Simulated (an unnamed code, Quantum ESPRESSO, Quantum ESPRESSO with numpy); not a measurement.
# Quantum ESPRESSO and the unnamed code on the carriers of BaO2, part 3 of 4

Wanted: the same band-edge quantities of BaO2 from two programs at one cell.

Quantum ESPRESSO 7.5 and the unnamed code; DFT LDA, scalar-relativistic, plane waves, GBRV ultrasoft pseudopotentials (the session's first sound run).

So far. Step 2 (Ground state, Quantum ESPRESSO): At this level the gap is 1.66 eV on the k-mesh of the self-consistent run, which can miss the band edges. Step 4 (Effective masses, Quantum ESPRESSO): The refined gap is 1.656 eV, within a few meV of the value on the ground-state mesh. Spin–orbit coupling is left out, and with these heavy atoms it can move the edges and change the masses.

## Step 6: Deformation potentials, Quantum ESPRESSO

Levels of different cells share no zero. Differences between bands need none; single edges are taken against the potential at the nuclei.

Numbers from this step:

- modulus for uniform scaling (Voigt): 86.8 GPa
- conduction volume potential: 1.918 eV, from the electrostatic potential at the nuclei
- valence volume potential: 1.694 eV, from the electrostatic potential at the nuclei
- longitudinal constants: 207.5, 78.8, 205.4 GPa, along x, y and z of the run's Cartesian frame, ions relaxed
- effective acoustic potentials: 2.04, 4.39 eV, electrons and holes, as the scattering model takes them: the volume part, with a shear part where a uniaxial potential or b and d were obtained; below cubic symmetry the r.m.s. over the strain directions that were run, each counted once
- bulk modulus: 50.2 GPa
- volume deformation potential of the gap: 0.224 eV, dE_gap/dlnV
- pressure coefficient of the gap: -81.3 meV/GPa

Central differences at +-0.01; hydro per unit volume strain; mean over a degenerate set; potential at the nuclei: smooth potential under a Gaussian of 0.2 Å, mean over atoms; neither reference gives absolute potentials. Deformation, by row:

```csv
strain,band,point,kx (Å⁻¹),ky (Å⁻¹),kz (Å⁻¹),"dE/d(strain), from the electrostatic potential at the nuclei (eV)",the same from the deepest semicore band (eV),lowest branch less the mean (eV),highest branch less the mean (eV)
hydro,conduction,Γ,0,0,0,1.918,-,-,-
hydro,valence,T,0,0.922,-0.908,1.694,-,-,-
xx,conduction,Γ,0,0,0,1.863,-,-,-
xx,valence,T,0,0.922,-0.908,3.757,-,-,-
yy,conduction,Γ,0,0,0,2.806,-,-,-
yy,valence,T,0,0.922,-0.908,-3.971,-,-,-
zz,conduction,Γ,0,0,0,1.065,-,-,-
zz,valence,T,0,0.922,-0.908,5.296,-,-,-
```

One per cent more volume, by uniform scaling, moves the gap of 1.66 eV by +2 meV.

## Step 7: Zone-centre phonons and dielectric response, Quantum ESPRESSO

Polar scattering is set by the two dielectric constants and the longitudinal optical modes, which linear response at the zone centre gives.

This step: DFT LDA, scalar-relativistic, plane waves, GBRV ultrasoft pseudopotentials (Quantum ESPRESSO 7.5).

File ph.in:

```
phonons
 &inputph
    prefix='x',
    outdir='./tmp',
    fildyn='g.dyn',
    tr2_ph=1.0d-16,
    epsil=.true.,
 /
0.000000000 0.000000000 0.000000000
```

File scf.in:

```
 &control
    calculation='scf',
    prefix='x',
    outdir='./tmp',
    pseudo_dir='./pseudo',
    tprnfor=.true.,
    tstress=.true.,
 /
 &system
    ibrav=0,
    nat=3,
    ntyp=2,
    ecutwfc=45.0,
    ecutrho=270.0,
    occupations='fixed',
    nbnd=13,
 /
 &electrons
    conv_thr=1.0d-12,
    mixing_beta=0.7,
    electron_maxstep=100,
 /
ATOMIC_SPECIES
 Ba    137.3270  Ba.upf
 O      15.9990  O.upf
CELL_PARAMETERS angstrom
     1.954274262   -3.408227219    0.000000000
     1.954274262    3.408227219    0.000000000
     0.000000000    0.000000000    3.460118279
ATOMIC_POSITIONS crystal
 Ba     0.000000000   0.000000000   0.000000000
 O      0.391342786   0.608657214   0.500000000
 O      0.608657214   0.391342786   0.500000000
K_POINTS automatic
 8 8 6 0 0 0
```

Command:

```console
> OMP_NUM_THREADS=1 mpirun -n 4 ph.x -nk 4 -in ph.in > ph.out
```

The program printed:

```text
[banner, memory and clock lines left out]
Program PHONON v.7.5

     ./tmp/x.save/

     IMPORTANT: XC functional enforced from input :
     Exchange-correlation= PZ
                           (   1   1   0   0   0   0   0)
     Any further DFT definition will be discarded
     Please, verify this is what you really want

     G-vector sticks info

     Check: negative core charge=   -0.000002

     negative rho (up, down):  8.786E-02 0.000E+00
     Reading collected, re-writing distributed wavefunctions in ./tmp/

     Number and degeneracy of irreps per q-point
       N         xq(1)         xq(2)         xq(3)   N irreps
       1   0.000000000   0.000000000   0.000000000       9
     No degeneracy

     Calculation of q =    0.0000000   0.0000000   0.0000000

     phonons

     bravais-lattice index     =            0
     lattice parameter (alat)  =       7.4243  a.u.
     unit-cell volume          =     311.0510 (a.u.)^3
     number of atoms/cell      =            3
     number of atomic types    =            2
     kinetic-energy cut-off    =      45.0000  Ry
     charge density cut-off    =     270.0000  Ry
     convergence threshold     =      1.0E-16
     beta                      =       0.7000
     number of iterations used =            4
     Exchange-correlation= PZ
                           (   1   1   0   0   0   0   0)

     celldm(1)=    7.42429  celldm(2)=    0.00000  celldm(3)=    0.00000
     celldm(4)=    0.00000  celldm(5)=    0.00000  celldm(6)=    0.00000

     crystal axes: (cart. coord. in units of alat)
               a(1) = (  0.4974 -0.8675  0.0000 )
               a(2) = (  0.4974  0.8675  0.0000 )
               a(3) = (  0.0000  0.0000  0.8807 )

     reciprocal axes: (cart. coord. in units 2 pi/alat)
               b(1) = (  1.0052 -0.5764  0.0000 )
               b(2) = (  1.0052  0.5764 -0.0000 )
               b(3) = ( -0.0000  0.0000  1.1354 )

     Atoms inside the unit cell:

     Cartesian axes

     site n.  atom      mass           positions (alat units)
        1  Ba    137.3270   tau(    1) = (    0.00000    0.00000    0.00000  )
        2  O      15.9990   tau(    2) = (    0.49743    0.18852    0.44036  )
        3  O      15.9990   tau(    3) = (    0.49743   -0.18852    0.44036  )

     Computing dynamical matrix for
                    q = (   0.0000000   0.0000000   0.0000000 )

      9 Sym.Ops. (with q -> -q+G )

     G cutoff =  376.9763  (  23345 G-vectors)     FFT grid: ( 40, 40, 36)
     G cutoff =  251.3175  (  12655 G-vectors)  smooth grid: ( 32, 32, 27)
     number of k points=    84
                       cart. coord. in units 2pi/alat
        k(    1) = (   0.0000000   0.0000000   0.0000000), wk =   0.0052083
        k(    2) = (   0.0000000   0.0000000   0.1892404), wk =   0.0104167
        k(    3) = (   0.0000000   0.0000000   0.3784809), wk =   0.0104167
        k(    4) = (   0.0000000   0.0000000  -0.5677213), wk =   0.0052083
        k(    5) = (   0.1256466   0.0720456   0.0000000), wk =   0.0208333
        k(    6) = (   0.1256466   0.0720456   0.1892404), wk =   0.0416667
        k(    7) = (   0.1256466   0.0720456   0.3784809), wk =   0.0416667
        k(    8) = (   0.1256466   0.0720456  -0.5677213), wk =   0.0208333
        k(    9) = (   0.2512931   0.1440913   0.0000000), wk =   0.0208333
        k(   10) = (   0.2512931   0.1440913   0.1892404), wk =   0.0416667
        k(   11) = (   0.2512931   0.1440913   0.3784809), wk =   0.0416667
        k(   12) = (   0.2512931   0.1440913  -0.5677213), wk =   0.0208333
        k(   13) = (   0.3769397   0.2161369   0.0000000), wk =   0.0208333
        k(   14) = (   0.3769397   0.2161369   0.1892404), wk =   0.0416667
        k(   15) = (   0.3769397   0.2161369   0.3784809), wk =   0.0416667
        k(   16) = (   0.3769397   0.2161369  -0.5677213), wk =   0.0208333
[...]
k(   77) = (   0.0000000  -0.4322738   0.0000000), wk =   0.0104167
        k(   78) = (   0.0000000  -0.4322738   0.1892404), wk =   0.0208333
        k(   79) = (   0.0000000  -0.4322738   0.3784809), wk =   0.0208333
        k(   80) = (   0.0000000  -0.4322738  -0.5677213), wk =   0.0104167
        k(   81) = (  -1.0051726   0.0000000   0.0000000), wk =   0.0052083
        k(   82) = (  -1.0051726   0.0000000   0.1892404), wk =   0.0104167
        k(   83) = (  -1.0051726   0.0000000   0.3784809), wk =   0.0104167
        k(   84) = (  -1.0051726   0.0000000  -0.5677213), wk =   0.0052083

     PseudoPot. # 1 for Ba read from file:
     ./pseudo/Ba.upf
     Pseudo is Ultrasoft + core correction, Zval = 10.0
     Using radial grid of  907 points,  7 beta functions with:
                l(1) =   0
                l(2) =   0
                l(3) =   1
                l(4) =   1
                l(5) =   2
                l(6) =   2
                l(7) =   3
     Q(r) pseudized with  6 coefficients,  rinner =    1.700   1.700   1.700
                                                       1.700   1.700   1.700
                                                       1.700

     PseudoPot. # 2 for O  read from file:
     ./pseudo/O.upf
     Pseudo is Ultrasoft + core correction, Zval =  6.0
     Using radial grid of  737 points,  5 beta functions with:
                l(1) =   0
                l(2) =   0
                l(3) =   1
                l(4) =   1
                l(5) =   2
     Q(r) pseudized with  8 coefficients,  rinner =    0.900   0.900   0.900
                                                       0.900   0.900

     Mode symmetry, D_2h (mmm)  point group:

     Electric field:
     Dielectric constant
     Born effective charges as d Force / d E

     Atomic displacements:
     There are    9 irreducible representations

     Representation     1      1 modes -  To be done

     Representation     2      1 modes -  To be done

     Representation     3      1 modes -  To be done

     Representation     4      1 modes -  To be done

     Representation     5      1 modes -  To be done

     Representation     6      1 modes -  To be done

     Representation     7      1 modes -  To be done

     Representation     8      1 modes -  To be done

     Representation     9      1 modes -  To be done

     Alpha used in Ewald sum =   2.6000

     negative rho (up, down):  8.786E-02 0.000E+00

     Electric Fields Calculation

      thresh= 1.000E-02 alpha_mix =  0.700 |ddv_scf|^2 =  3.443E-07

      thresh= 5.868E-05 alpha_mix =  0.700 |ddv_scf|^2 =  8.724E-07

      thresh= 9.340E-05 alpha_mix =  0.700 |ddv_scf|^2 =  2.551E-08

      thresh= 1.597E-05 alpha_mix =  0.700 |ddv_scf|^2 =  1.770E-10

      thresh= 1.330E-06 alpha_mix =  0.700 |ddv_scf|^2 =  2.086E-12

[...]
(       4.331993088      -0.000000000       0.000000000 )
          (       0.000000000       4.105222899       0.000000000 )
          (       0.000000000       0.000000000       4.126224282 )

          Effective charges (d Force / dE) in cartesian axis without acoustic sum rule applied (asr)

           atom    1  Ba    Mean Z*:        2.94053
      Ex  (        3.34041        0.00000        0.00000 )
      Ey  (       -0.00000        2.35186        0.00000 )
      Ez  (        0.00000        0.00000        3.12931 )
           atom    2  O     Mean Z*:       -1.47252
      Ex  (       -1.67210        0.00000        0.00000 )
      Ey  (        0.00000       -1.17813        0.00000 )
      Ez  (        0.00000        0.00000       -1.56734 )
           atom    3  O     Mean Z*:       -1.47252
      Ex  (       -1.67210       -0.00000        0.00000 )
      Ey  (        0.00000       -1.17813        0.00000 )
      Ez  (        0.00000        0.00000       -1.56734 )

          Effective charges Sum: Mean:       -0.00452
             -0.00379        0.00000        0.00000
              0.00000       -0.00439        0.00000
              0.00000        0.00000       -0.00537

          Effective charges (d Force / dE) in cartesian axis with asr applied:
           atom    1  Ba    Mean Z*:        2.94203
      E*x (        3.34167       -0.00000        0.00000 )
      E*y (       -0.00000        2.35332        0.00000 )
      E*z (        0.00000        0.00000        3.13110 )
           atom    2  O     Mean Z*:       -1.47102
      E*x (       -1.67084        0.00000        0.00000 )
      E*y (        0.00000       -1.17666        0.00000 )
      E*z (        0.00000        0.00000       -1.56555 )
           atom    3  O     Mean Z*:       -1.47102
      E*x (       -1.67084       -0.00000        0.00000 )
      E*y (       -0.00000       -1.17666        0.00000 )
      E*z (        0.00000        0.00000       -1.56555 )

     Representation #   1 mode #   1

     Self-consistent Calculation

      thresh= 1.000E-02 alpha_mix =  0.700 |ddv_scf|^2 =  1.457E-05

      thresh= 3.818E-04 alpha_mix =  0.700 |ddv_scf|^2 =  7.934E-06

      thresh= 2.817E-04 alpha_mix =  0.700 |ddv_scf|^2 =  9.106E-07

      thresh= 9.542E-05 alpha_mix =  0.700 |ddv_scf|^2 =  9.082E-11

      thresh= 9.530E-07 alpha_mix =  0.700 |ddv_scf|^2 =  6.874E-12

      thresh= 2.622E-07 alpha_mix =  0.700 |ddv_scf|^2 =  1.026E-13

      thresh= 3.204E-08 alpha_mix =  0.700 |ddv_scf|^2 =  7.994E-16

[...]
End of self-consistent calculation

     Convergence has been achieved

     Representation #   2 mode #   2

     Self-consistent Calculation

[...]
End of self-consistent calculation

     Convergence has been achieved

     Representation #   3 mode #   3

     Self-consistent Calculation

[...]
End of self-consistent calculation

     Convergence has been achieved

     Representation #   4 mode #   4

     Self-consistent Calculation

[...]
End of self-consistent calculation

     Convergence has been achieved

     Representation #   5 mode #   5

     Self-consistent Calculation

[...]
End of self-consistent calculation

     Convergence has been achieved

     Representation #   6 mode #   6

     Self-consistent Calculation

[...]
End of self-consistent calculation

     Convergence has been achieved

     Representation #   7 mode #   7

     Self-consistent Calculation

[...]
End of self-consistent calculation

     Convergence has been achieved

     Representation #   8 mode #   8

     Self-consistent Calculation

[...]
End of self-consistent calculation

     Convergence has been achieved

     Representation #   9 mode #   9

     Self-consistent Calculation

      thresh= 1.000E-02 alpha_mix =  0.700 |ddv_scf|^2 =  2.621E-06

      thresh= 1.619E-04 alpha_mix =  0.700 |ddv_scf|^2 =  2.265E-07

      thresh= 4.760E-05 alpha_mix =  0.700 |ddv_scf|^2 =  1.424E-07

      thresh= 3.773E-05 alpha_mix =  0.700 |ddv_scf|^2 =  1.452E-08

      thresh= 1.205E-05 alpha_mix =  0.700 |ddv_scf|^2 =  2.626E-11

      thresh= 5.124E-07 alpha_mix =  0.700 |ddv_scf|^2 =  5.136E-14

      thresh= 2.266E-08 alpha_mix =  0.700 |ddv_scf|^2 =  4.673E-15

      thresh= 6.836E-09 alpha_mix =  0.700 |ddv_scf|^2 =  2.433E-18

     End of self-consistent calculation

     Convergence has been achieved

     Number of q in the star =    1
     List of q in the star:
          1   0.000000000   0.000000000   0.000000000

          Dielectric constant in cartesian axis

          (       4.331993088      -0.000000000       0.000000000 )
          (       0.000000000       4.105222899       0.000000000 )
          (       0.000000000       0.000000000       4.126224282 )

          Effective charges (d Force / dE) in cartesian axis without acoustic sum rule applied (asr)

           atom    1  Ba    Mean Z*:        2.94053
      Ex  (        3.34041        0.00000        0.00000 )
      Ey  (       -0.00000        2.35186        0.00000 )
      Ez  (        0.00000        0.00000        3.12931 )
           atom    2  O     Mean Z*:       -1.47252
      Ex  (       -1.67210        0.00000        0.00000 )
      Ey  (        0.00000       -1.17813        0.00000 )
      Ez  (        0.00000        0.00000       -1.56734 )
           atom    3  O     Mean Z*:       -1.47252
      Ex  (       -1.67210       -0.00000        0.00000 )
      Ey  (        0.00000       -1.17813        0.00000 )
      Ez  (        0.00000        0.00000       -1.56734 )

          Effective charges Sum: Mean:       -0.00452
             -0.00379        0.00000        0.00000
              0.00000       -0.00439        0.00000
              0.00000        0.00000       -0.00537

          Effective charges (d Force / dE) in cartesian axis with asr applied:
           atom    1  Ba    Mean Z*:        2.94203
      E*x (        3.34167       -0.00000        0.00000 )
      E*y (       -0.00000        2.35332        0.00000 )
      E*z (        0.00000        0.00000        3.13110 )
           atom    2  O     Mean Z*:       -1.47102
      E*x (       -1.67084        0.00000        0.00000 )
      E*y (        0.00000       -1.17666        0.00000 )
      E*z (        0.00000        0.00000       -1.56555 )
           atom    3  O     Mean Z*:       -1.47102
      E*x (       -1.67084       -0.00000        0.00000 )
      E*y (       -0.00000       -1.17666        0.00000 )
      E*z (        0.00000        0.00000       -1.56555 )

     Diagonalizing the dynamical matrix

     q = (    0.000000000   0.000000000   0.000000000 )

 **************************************************************************
     freq (    1) =      -0.218634 [THz] =      -7.292857 [cm-1]
     freq (    2) =      -0.215273 [THz] =      -7.180738 [cm-1]
     freq (    3) =      -0.198474 [THz] =      -6.620391 [cm-1]
     freq (    4) =       1.802765 [THz] =      60.133762 [cm-1]
     freq (    5) =       5.454421 [THz] =     181.939901 [cm-1]
     freq (    6) =       5.480763 [THz] =     182.818562 [cm-1]
     freq (    7) =       6.422973 [THz] =     214.247327 [cm-1]
     freq (    8) =       7.971083 [THz] =     265.886701 [cm-1]
     freq (    9) =      26.268009 [THz] =     876.206473 [cm-1]
 **************************************************************************

     Mode symmetry, D_2h (mmm)  point group:

     freq (   1-   1) =         -7.3  [cm-1]   --> B_1u            I
     freq (   2-   2) =         -7.2  [cm-1]   --> B_3u            I
     freq (   3-   3) =         -6.6  [cm-1]   --> B_2u            I
     freq (   4-   4) =         60.1  [cm-1]   --> B_3u            I
     freq (   5-   5) =        181.9  [cm-1]   --> B_1u            I
     freq (   6-   6) =        182.8  [cm-1]   --> B_1g            R
     freq (   7-   7) =        214.2  [cm-1]   --> B_2u            I
     freq (   8-   8) =        265.9  [cm-1]   --> B_2g            R
     freq (   9-   9) =        876.2  [cm-1]   --> A_g             R
```

ε∞:

```
4.33 0.00 0.00
0.00 4.11 0.00
0.00 0.00 4.13
```

Born charge (rows field, columns displacement), before the sum rule (e), principal values of the symmetric part by kind of site:

```csv
atom,atoms with these values,low,middle,high,mean
Ba1,1,2.35,3.13,3.34,2.94
O2,2,-1.67,-1.57,-1.18,-1.47
```

In full for Ba1:

```
3.34 0.00 0.00
0.00 2.35 0.00
0.00 0.00 3.13
```

Normalised displacements of the dynamical-matrix file; no sum rule. The modes at Γ (shares of kinetic energy by element, %) (negative means imaginary):

```csv
mode,frequency (cm⁻¹),symmetry,Ba %,O %
1,-7.3,B_1u I,81,19
2,-7.2,B_3u I,80,20
3,-6.6,B_2u I,81,19
4,60.1,B_3u I,20,80
5,181.9,B_1u I,19,81
6,182.8,B_1g R,0,100
7,214.2,B_2u I,19,81
8,265.9,B_2g R,0,100
9,876.2,A_g R,0,100
```

Displacements in mode 4 (60.1 cm⁻¹), the largest set to 1:
```
Ba1  0.00  0.24  0.00
O2   0.00 -1.00  0.00
O3   0.00 -1.00  0.00
```

Displacements in mode 7 (214.2 cm⁻¹), the largest set to 1:
```
Ba1 -0.23  0.00  0.00
O2   1.00  0.00  0.00
O3   1.00  0.00  0.00
```

The principal values of the ε∞ are 4.11, 4.13 and 4.33. Mean Born charge (rows field, columns displacement), before the sum rule: Ba1 2.94, O2 -1.47 e.

## Step 8: Modes, infrared intensities and the static constant, Quantum ESPRESSO

The dynamical matrix is diagonalised with the sum rule, and the modes' dipoles give the ionic part of the static constant.

File dynmat.in:

```
 &input
    fildyn='g.dyn',
    asr='simple',
    fileig='dynmat.eig',
    lperm=.true.,
 /
```

Command:

```console
> dynmat.x -in dynmat.in > dynmat.out
```

The program printed:

```text
[banner, memory and clock lines left out]
Program DYNMAT v.7.5

     Reading Dynamical Matrix from file g.dyn
     ...Force constants read
     ...epsilon and Z* read
     A direction for q was not specified:TO-LO splitting will be absent

     Polarizability (A^3 units)
     multiply by 0.484824 for Clausius-Mossotti correction
        12.221633    0.000000    0.000000
        -0.000000   11.389848    0.000000
         0.000000    0.000000   11.466880

     IR activities are in (D/A)^2/amu units

# mode   [cm-1]    [THz]      IR
    1     -0.00   -0.0000    0.0000
    2      0.00    0.0000    0.0000
    3      0.00    0.0000    0.0000
    4     61.16    1.8334    4.9235
    5    182.28    5.4648    8.7158
    6    183.15    5.4908    0.0000
    7    214.49    6.4303    9.9275
    8    266.16    7.9794    0.0000
    9    876.29   26.2705    0.0000

Electronic dielectric permittivity tensor (relative, adimensional)
         4.331993    0.000000    0.000000
        -0.000000    4.105223    0.000000
         0.000000    0.000000    4.126224

 ... with zone-center polar mode contributions
        14.316794    0.000000    0.000000
         0.000000   65.017102   -0.000000
         0.000000   -0.000000   16.263558

00    -0.000000   0.000000   )
 (  0.000000   0.000000     0.000000   0.000000    -0.707107   0.000000   )
 (  0.000000   0.000000     0.000000   0.000000     0.707107   0.000000   )
     freq (    9) =      26.270525 [THz] =     876.290391 [cm-1]
 ( -0.000000   0.000000     0.000000   0.000000     0.000000   0.000000   )
 (  0.000000   0.000000     0.707107   0.000000     0.000000   0.000000   )
 (  0.000000   0.000000    -0.707107   0.000000     0.000000   0.000000   )
 **************************************************************************
```

Unit eigenvectors of the mass-weighted matrix after the sum rule; no LO-TO term. Modes at Γ, with each element's share of the kinetic energy:

```csv
mode,frequency (cm⁻¹),symmetry,Ba %,O %
1,0.0,B_1u I,81,19
2,0.0,B_3u I,81,19
3,0.0,B_2u I,81,19
4,61.2,B_3u I,19,81
5,182.3,B_1u I,19,81
6,183.2,B_1g R,0,100
7,214.5,B_2u I,19,81
8,266.2,B_2g R,0,100
9,876.3,A_g R,0,100
```

Each mode apart, no LO-TO term. Lines of the infrared spectrum (strongest = 100):

```csv
position (cm⁻¹),label,"IR intensity, relative"
61,B_3u I,50
182,B_1u I,88
183,B_1g R,0.0
214,B_2u I,100
266,B_2g R,0.0
876,A_g R,0.0
```

ε₀ (ions relaxed, fixed cell):

```
14.32  0.00  0.00
 0.00 65.02  0.00
 0.00  0.00 16.26
```

The highest mode in this list at Γ, 876.3 cm⁻¹, is mostly motion of O (100 % of the kinetic energy). The strongest infrared line lies at 214 cm⁻¹ (B_2u I), followed by 182 (B_1u I) and 61 (B_3u I).

[end of part 3 of 4]

[Launcher and loader lines and one remark on files are left out of these logs.]

[Logs are printed without paths, hosts, clocks, repeated set-up lines and the standing remarks that a program may print on its own settings, such as how far it seeks lower states.]

[Hosts, paths, dates, database ids (printed as entryN), source tags and the programs' standing remarks are cut or masked in the printed files.]
